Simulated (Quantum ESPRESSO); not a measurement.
**How biaxial strain moves the moments of FeP**

Aim: follow moments and order energies of FeP with biaxial strain.

Method: PBE; plane waves with GBRV 1.5 PBE potentials, no spin-orbit coupling, in Quantum ESPRESSO 7.5.

Report form: the programs' logs are mostly left out.

### 1. Starting point

Symmetry: Pnma, No. 62, orthorhombic system. Conventional cell: a = 5.187 Å, b = 3.093 Å, c = 5.793 Å, α = 90.00°, β = 90.00°, γ = 90.00°. Nearest to Fe lie 6 P at 2.26 to 2.35 Å. Nearest to P lie 6 Fe at 2.26 to 2.35 Å. Farther neighbours are not listed.

As a file:

```cif
data_structure
_symmetry_space_group_name_H-M 'Pnma'
_symmetry_Int_Tables_number 62
_cell_length_a 5.1870
_cell_length_b 3.0930
_cell_length_c 5.7930
_cell_angle_alpha 90.000
_cell_angle_beta 90.000
_cell_angle_gamma 90.000
_cell_volume 92.94
loop_
_atom_site_label
_atom_site_type_symbol
_atom_site_symmetry_multiplicity
_atom_site_Wyckoff_symbol
_atom_site_fract_x
_atom_site_fract_y
_atom_site_fract_z
_atom_site_occupancy
Fe1 Fe 4 c 0.99500 0.75000 0.20000 1
P1 P 4 c 0.81000 0.75000 0.57000 1
```

The cell comes from the Crystallography Open Database.

### 2. Biaxial 0.96, ferro ++++

Lengths in the Cartesian xy plane scale by the factor; z is kept. Atoms keep their fractional places. Seeded atoms are those given a starting moment.

Input file pw.in:

```
&CONTROL
  calculation = 'scf'
  prefix = 'pwscf'
  outdir = './tmp'
  pseudo_dir = './pseudo'
  disk_io = 'nowf'
  tprnfor = .true.
  tstress = .true.
/
&SYSTEM
  ibrav = 0
  nat = 8
  ntyp = 2
  ecutwfc = 40
  ecutrho = 280
  nbnd = 60
  occupations = 'smearing'
  smearing = 'fd'
  degauss = 0.00367493
  nspin = 2
  starting_magnetization(1) = 0.175
  starting_magnetization(2) = 0
/
&ELECTRONS
  conv_thr = 1.6d-08
  electron_maxstep = 150
  mixing_beta = 0.3
/
ATOMIC_SPECIES
Fe     55.8450 fe_pbe_v1.5.uspp.F.UPF
P      30.9738 p_pbe_v1.5.uspp.F.UPF
CELL_PARAMETERS angstrom
   4.9795200000    0.0000000000    0.0000000000
   0.0000000000    2.9692800000    0.0000000000
   0.0000000000    0.0000000000    5.7930000000
ATOMIC_POSITIONS crystal
Fe      0.9950000000    0.7500000000    0.2000000000
Fe      0.0050000000    0.2500000000    0.8000000000
Fe      0.5050000000    0.2500000000    0.7000000000
Fe      0.4950000000    0.7500000000    0.3000000000
P       0.8100000000    0.7500000000    0.5700000000
P       0.1900000000    0.2500000000    0.4300000000
P       0.6900000000    0.2500000000    0.0700000000
P       0.3100000000    0.7500000000    0.9300000000
K_POINTS automatic
6 10 6 0 0 0
```

Command:

```console
$ OMP_NUM_THREADS=1 mpirun -n 4 pw.x -nk 4 -in pw.in > pw.out
```

Wall time 3.9 min (4 MPI ranks of Arm Neoverse V1, shared host); peak memory 0.9 GiB; 15 min of CPU time.

Spin moment in the atom's sphere by atom:

```csv
atom,spin moment in the atom's sphere (μB)
Fe1,0.362
Fe2,0.362
Fe3,0.362
Fe4,0.362
P5,-0.017
P6,-0.017
P7,-0.017
P8,-0.017
```

This step gave:

```
smearing term TS       : 0.02792 eV
pressure               : 13.16 GPa
magnetization          : 1.364 μB
absolute magnetization : 1.654 μB
final state            : ferromagnetic
```

### 3. Biaxial 0.96, antiferro ++--

Changes to pw.in since step 2:

```diff
@@ -12,6 +12,6 @@
   nat = 8
-  ntyp = 2
+  ntyp = 3
   ecutwfc = 40
   ecutrho = 280
-  nbnd = 60
+  nbnd = 55
   occupations = 'smearing'
@@ -21,3 +21,4 @@
   starting_magnetization(1) = 0.175
-  starting_magnetization(2) = 0
+  starting_magnetization(2) = -0.175
+  starting_magnetization(3) = 0
 /
@@ -29,3 +30,4 @@
 ATOMIC_SPECIES
-Fe     55.8450 fe_pbe_v1.5.uspp.F.UPF
+Fe1    55.8450 fe_pbe_v1.5.uspp.F.UPF
+Fe2    55.8450 fe_pbe_v1.5.uspp.F.UPF
 P      30.9738 p_pbe_v1.5.uspp.F.UPF
@@ -36,6 +38,6 @@
 ATOMIC_POSITIONS crystal
-Fe      0.9950000000    0.7500000000    0.2000000000
-Fe      0.0050000000    0.2500000000    0.8000000000
-Fe      0.5050000000    0.2500000000    0.7000000000
-Fe      0.4950000000    0.7500000000    0.3000000000
+Fe1     0.9950000000    0.7500000000    0.2000000000
+Fe1     0.0050000000    0.2500000000    0.8000000000
+Fe2     0.5050000000    0.2500000000    0.7000000000
+Fe2     0.4950000000    0.7500000000    0.3000000000
 P       0.8100000000    0.7500000000    0.5700000000
```

The job ended after 4.8 min (4 MPI ranks; peak memory 0.95 GiB).

Spin moment in the atom's sphere by atom:

```csv
atom,spin moment in the atom's sphere (μB)
Fe1,0.495
Fe2,0.495
Fe3,-0.495
Fe4,-0.495
P5,-0.002
P6,-0.002
P7,0.002
P8,0.002
```

Read from the output:

* smearing term TS: 0.02223 eV
* pressure: 13.57 GPa
* magnetization: 0 μB
* absolute magnetization: 2.21 μB
* final state: antiferromagnetic

### 4. Biaxial 0.96, no spin polarisation

Input file pw.in:

```
&CONTROL
  calculation = 'scf'
  prefix = 'pwscf'
  outdir = './tmp'
  pseudo_dir = './pseudo'
  disk_io = 'nowf'
  tprnfor = .true.
  tstress = .true.
/
&SYSTEM
  ibrav = 0
  nat = 8
  ntyp = 2
  ecutwfc = 40
  ecutrho = 280
  nbnd = 55
  occupations = 'smearing'
  smearing = 'fd'
  degauss = 0.00367493
/
&ELECTRONS
  conv_thr = 1.6d-08
  electron_maxstep = 150
  mixing_beta = 0.3
/
ATOMIC_SPECIES
Fe     55.8450 fe_pbe_v1.5.uspp.F.UPF
P      30.9738 p_pbe_v1.5.uspp.F.UPF
CELL_PARAMETERS angstrom
   4.9795200000    0.0000000000    0.0000000000
   0.0000000000    2.9692800000    0.0000000000
   0.0000000000    0.0000000000    5.7930000000
ATOMIC_POSITIONS crystal
Fe      0.9950000000    0.7500000000    0.2000000000
Fe      0.0050000000    0.2500000000    0.8000000000
Fe      0.5050000000    0.2500000000    0.7000000000
Fe      0.4950000000    0.7500000000    0.3000000000
P       0.8100000000    0.7500000000    0.5700000000
P       0.1900000000    0.2500000000    0.4300000000
P       0.6900000000    0.2500000000    0.0700000000
P       0.3100000000    0.7500000000    0.9300000000
K_POINTS automatic
6 10 6 0 0 0
```

Run time: 96 s. Hardware: 4 MPI ranks; peak memory 0.63 GiB; 6.4 min of CPU time.

Numbers from this step:

* smearing term TS: 0.05609 eV
* pressure: 12.50 GPa
* final state: non-magnetic (no spin polarisation)

### 5. Biaxial 1.04, ferro ++++

Changes to pw.in since step 4:

```diff
@@ -15,3 +15,3 @@
   ecutrho = 280
-  nbnd = 55
+  nbnd = 60
   occupations = 'smearing'
@@ -19,2 +19,5 @@
   degauss = 0.00367493
+  nspin = 2
+  starting_magnetization(1) = 0.175
+  starting_magnetization(2) = 0
 /
@@ -29,4 +32,4 @@
 CELL_PARAMETERS angstrom
-   4.9795200000    0.0000000000    0.0000000000
-   0.0000000000    2.9692800000    0.0000000000
+   5.3944800000    0.0000000000    0.0000000000
+   0.0000000000    3.2167200000    0.0000000000
    0.0000000000    0.0000000000    5.7930000000
```

Wall time 5.9 min (4 MPI ranks); peak memory 0.92 GiB; 24 min of CPU time.

This step gave:

| Quantity | Value |
| --- | --- |
| smearing term TS | 0.03909 eV |
| pressure | -17.68 GPa |
| magnetization | 2.049 μB |
| absolute magnetization | 2.606 μB |
| final state | ferromagnetic |
| largest moment | 0.5613 μB |

### 6. A faulty input

One input was spoiled on purpose, to see how the program answers.

Changes to pw.in since step 5:

```diff
@@ -11,3 +11,3 @@
   ibrav = 0
-  nat = 8
+  nat = 9
   ntyp = 2
@@ -25,3 +25,3 @@
   conv_thr = 1.6d-08
-  electron_maxstep = 150
+  electron_maxstep = 100
   mixing_beta = 0.3
@@ -32,4 +32,4 @@
 CELL_PARAMETERS angstrom
-   5.3944800000    0.0000000000    0.0000000000
-   0.0000000000    3.2167200000    0.0000000000
+   5.1870000000    0.0000000000    0.0000000000
+   0.0000000000    3.0930000000    0.0000000000
    0.0000000000    0.0000000000    5.7930000000
```

It took 0.49 s on 4 MPI ranks; peak memory 0.05 GiB.

The input was rejected at the start.

The program's message: “read_cards (9): wrong number of columns in ATOMIC_POSITIONS”

The fault put into the input: a wrong number of atoms.

### 7. All points

The runs not shown differ from these in the moved quantity alone.

States, by row:

```csv
biaxial,ferro ++++,antiferro ++--,no spin polarisation
0.96,ferromagnetic,antiferromagnetic,non-magnetic
0.98,ferromagnetic,antiferromagnetic,non-magnetic
1,ferromagnetic,antiferromagnetic,non-magnetic
1.02,ferromagnetic,antiferromagnetic,non-magnetic
1.04,ferromagnetic,antiferromagnetic,non-magnetic
```

Table of largest site moment by biaxial:

```csv
biaxial (factor),ferro ++++ (μB),antiferro ++-- (μB)
0.9600,0.363,0.495
0.9800,0.414,0.566
1.0000,0.456,0.648
1.0200,0.503,0.752
1.0400,0.561,0.875
```

Energy less that of the parallel start against biaxial; values in meV a seeded atom:

```csv
biaxial (factor),antiferro ++--,no spin polarisation
0.9600,-6.67,11.8
0.9800,-9.25,17.5
1.0000,-12.2,23.3
1.0200,-16.3,29.0
1.0400,-21.9,35.1
```

The energy over the lowest by biaxial; values in meV an atom:

```csv
biaxial (factor),ferro ++++,antiferro ++--,no spin polarisation
0.9600,35.1,31.8,41.1
0.9800,4.94,0.317,13.7
1.0000,6.10,0,17.8
1.0200,33.5,25.3,48.0
1.0400,82.5,71.5,100
```

### 8. Outcome

- moment, parallel start: 0.363 to 0.561 μB
- states met from these starts: antiferromagnetic and ferromagnetic

In words: The moment of the parallel start goes from 0.363 μB at 0.96 to 0.561 μB at 1.04. The net moment of the cell goes from 1.36 to 2.05 μB. The radius of the spheres follows the nearest distance, so part of the change of the site moments is the spheres'. The largest moment of the start antiferro ++-- lies between 0.495 and 0.875 μB. The start antiferro ++-- lies under the parallel one at every finished point, by 6.67 to 21.9 meV a seeded atom.

[Logs and program files are shortened in this print: banners, set-up blocks, solver, clock and traceback lines can be left out without a mark of their own.]

[Logs are printed without paths, hosts, clocks, repeated set-up lines and the standing remarks that a program may print on its own settings, such as how far it seeks lower states.]

[Hosts, paths, dates, database ids (printed as entryN), source tags and the programs' standing remarks are cut or masked in the printed files.]

[Where a cell is said to come from a database of computed structures, the database is the Materials Project.]
